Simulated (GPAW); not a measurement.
# Optical response of GaSb, part 2 of 2

Aim: the dielectric function of GaSb, and the optical constants that follow from it. The cell comes from an older database entry, whose edges can differ from later determinations, mostly by under a per cent.

GPAW 26.7.0; DFT, PBE, plane-wave PAW (GPAW data sets), scalar-relativistic, RPA, optical limit.

So far. Step 2 (Ground state): The gap, 0.09 eV, is so small that the occupations stay smeared, and the carriers that the smearing makes get a Drude term.

The database entry behind the starting cell differs from later determinations by our own check (about 0.4 % long), so it need not match the best structure at ambient conditions.

## Step 4: Dielectric function, RPA (continued)

Values under 1 per cm are given as 1; sum at mesh points, not converged in k. Table of absorption coefficient, E ∥ x by photon energy:

photon energy (eV), log10 absorption coefficient, E ∥ x (1/cm) and a bar from the least value:
```
    0.492        4.6 
    1.010        4.9 #####
    1.486        5.4 ###############
    1.985        5.5 #################
    2.508        5.6 ####################
    3.018        5.8 ######################
    3.510        6.0 ##########################
    3.980        6.1 ############################
    4.516        6.1 #############################
    4.981        6.1 #############################
    5.515        6.1 #############################
    6.021        6.2 ##############################
    6.494        6.1 #############################
    6.985        6.1 #############################
    7.496        6.1 ############################
    8.026        6.1 #############################
    8.516        6.1 #############################
    9.023        6.1 ############################
    9.483        6.1 ############################
   10.026        6.1 ############################
   10.519        6.0 ###########################
   11.029        6.0 ###########################
   11.479        6.0 ##########################
   12.023        6.0 ##########################
   12.504        5.9 ##########################
   13.000        5.9 #########################
   13.512        5.8 ########################
   14.040        5.8 #######################
```

Sum at mesh points, not converged in k. The reflectivity at normal incidence, E ∥ x by photon energy; read off at these points:

photon energy (eV), reflectivity at normal incidence, E ∥ x (%) and a bar from the least value:
```
    0.500       34.5 #######
    0.750       37.2 #########
    1.000       40.4 ############
    1.250       41.6 #############
    1.500       45.7 #################
    1.750       41.5 #############
    2.000       39.4 ###########
    2.250       39.7 ###########
    2.500       39.6 ###########
    2.750       39.1 ###########
    3.000       42.6 ##############
    3.250       46.1 #################
    3.500       48.5 ###################
    3.750       50.0 #####################
    4.000       50.3 #####################
    4.250       54.0 ########################
    4.380       55.6 ##########################
    4.500       55.2 #########################
    4.750       53.8 ########################
    5.000       54.7 #########################
    5.250       54.8 #########################
    5.500       50.1 #####################
    5.750       50.9 ######################
    6.000       58.5 ############################
    6.125       60.3 ##############################
    6.250       60.1 ##############################
    6.500       58.2 ############################
    6.750       54.1 ########################
    7.000       54.4 #########################
    7.250       51.5 ######################
    7.500       47.4 ##################
    7.750       48.0 ###################
    8.000       48.7 ###################
    8.250       48.9 ####################
    8.500       51.0 ######################
    8.578       51.8 ######################
    8.750       51.1 ######################
    9.000       46.3 #################
    9.250       44.1 ###############
    9.500       48.9 ####################
    9.750       51.0 ######################
   10.000       49.2 ####################
   10.250       48.1 ###################
   10.500       46.5 #################
   10.750       45.7 #################
   11.000       48.0 ###################
   11.250       45.8 #################
   11.500       42.3 ##############
   11.750       40.1 ############
   12.000       39.3 ###########
   12.250       36.3 ########
   12.500       36.7 #########
   12.750       38.0 ##########
   13.000       37.8 ##########
   13.250       34.5 #######
   13.500       30.9 ###
   13.750       27.9 #
   14.000       27.3
```

The Im ε, E ∥ x has structure finer than the step of the table below, so its rows give means over 0.5 eV, whole bins alone (the curve runs from 0.305 to 14.2 eV). Peaks (eV: height): without local fields 1.56: 17.5, 3.51: 21.4; with local fields 1.56: 16.2, 3.55: 17.8.

Sum at mesh points, not converged in k. Im ε, E ∥ x against photon energy; means over each step:

```csv
photon energy (eV),without local fields,with local fields
1.0,6.66,6.22
1.5,14.5,13.3
2.0,13.2,11.9
2.5,13.7,11.8
3.0,17.6,14.2
3.5,20.8,17.3
4.0,17.0,15.1
4.5,11.9,11.1
5.0,8.47,7.86
5.5,6.50,5.96
6.0,4.78,5.01
6.5,3.02,3.01
7.0,2.59,2.48
7.5,2.44,2.24
8.0,2.05,2.02
8.5,1.53,1.62
9.0,1.35,1.35
9.5,1.10,1.25
10.0,0.842,0.934
10.5,0.768,0.822
11.0,0.626,0.684
11.5,0.585,0.597
12.0,0.503,0.562
12.5,0.415,0.527
13.0,0.333,0.418
13.5,0.328,0.379
```

Sum at mesh points, not converged in k. Table of loss function −Im 1/ε at q → 0, E ∥ x by energy loss; read off at these points:

```csv
energy loss (eV),"loss function −Im 1/ε at q → 0, E ∥ x"
0.5,0.0306
1.0,0.0173
1.5,0.0289
2.0,0.0483
2.5,0.0543
3.0,0.0472
3.5,0.0540
4.0,0.0658
4.5,0.0763
5.0,0.0924
5.5,0.128
6.0,0.104
6.5,0.144
7.0,0.182
7.5,0.246
8.0,0.255
8.5,0.272
9.0,0.383
9.5,0.359
10.0,0.453
10.5,0.568
11.0,0.640
11.5,0.938
12.0,1.14
12.5,1.32
13.0,1.73
13.5,2.38
14.0,2.70
```

Optical constants at common wavelengths, from n + ik = √ε:

```csv
wavelength (nm),n,k,R (%),1/α
1064,4.33,0.871,40.6,97 nm
800,4.32,1.870,45.7,34 nm
532,3.56,1.704,39.9,25 nm
450,3.51,1.646,39.1,22 nm
405,3.71,2.034,43.6,16 nm
248,1.51,2.651,54.7,7.4 nm
193,0.73,2.059,59.5,7.5 nm
```

A polished face would reflect 40 % of daylight and look grey (CIE x = 0.312, y = 0.330 under D65).

## Step 5: Results

**Reading.** At this level (PBE, RPA) GaSb is a semimetal or has a tiny gap, with few carriers whose number hangs on mesh and smearing,. The mesh is too coarse to trust the carriers' weight, the reflectivity or the colour to better than tens of per cent. A polished face would reflect 40 % of daylight and look grey (CIE x = 0.312, y = 0.330 under D65). The carriers' damping of 0.1 eV is typed, not computed; it shapes the response at the lowest energies. Spin-orbit coupling is left out although heavy atoms are present. The curves end at 14 eV, about where the summed bands run out. The gap is so small that the smearing puts carriers across it; at a true gap they would be absent, and excitons are missing too. GPAW's carrier term has the form −ωp²/(ω + i·rate)², which damps like twice the rate and fails at low energy, so the curves leave the lowest energies out. The sum runs over mesh points 0.15 Å⁻¹ apart with no interpolation, so peaks are partly noise of the mesh, and the Drude plasma energy, a sum over the Fermi surface, isn't converged.

Wall times of the underlying runs (GPAW, PBE, GaSb, 2 atoms, cutoff 450 eV), all on 1 thread of Arm Neoverse V2, shared host:

| run | k-mesh | local-field cutoff | wall time |
| --- | --- | --- | --- |
| SCF | 6×6×6 | – | 6.3 s |
| states at fixed density | 12×12×12 | – | 39 s |
| dielectric function | 12×12×12 | 50 eV | 10 s |

Each time is that of one step. Some steps read the files of earlier runs, which need not all be listed here.

[Machine, clock and banner lines and Python warnings are left out of the logs.]

[Logs are printed without paths, hosts, clocks, repeated set-up lines and the standing remarks that a program may print on its own settings, such as how far it seeks lower states.]

[Hosts, paths, dates, database ids (printed as entryN), source tags and the programs' standing remarks are cut or masked in the printed files.]
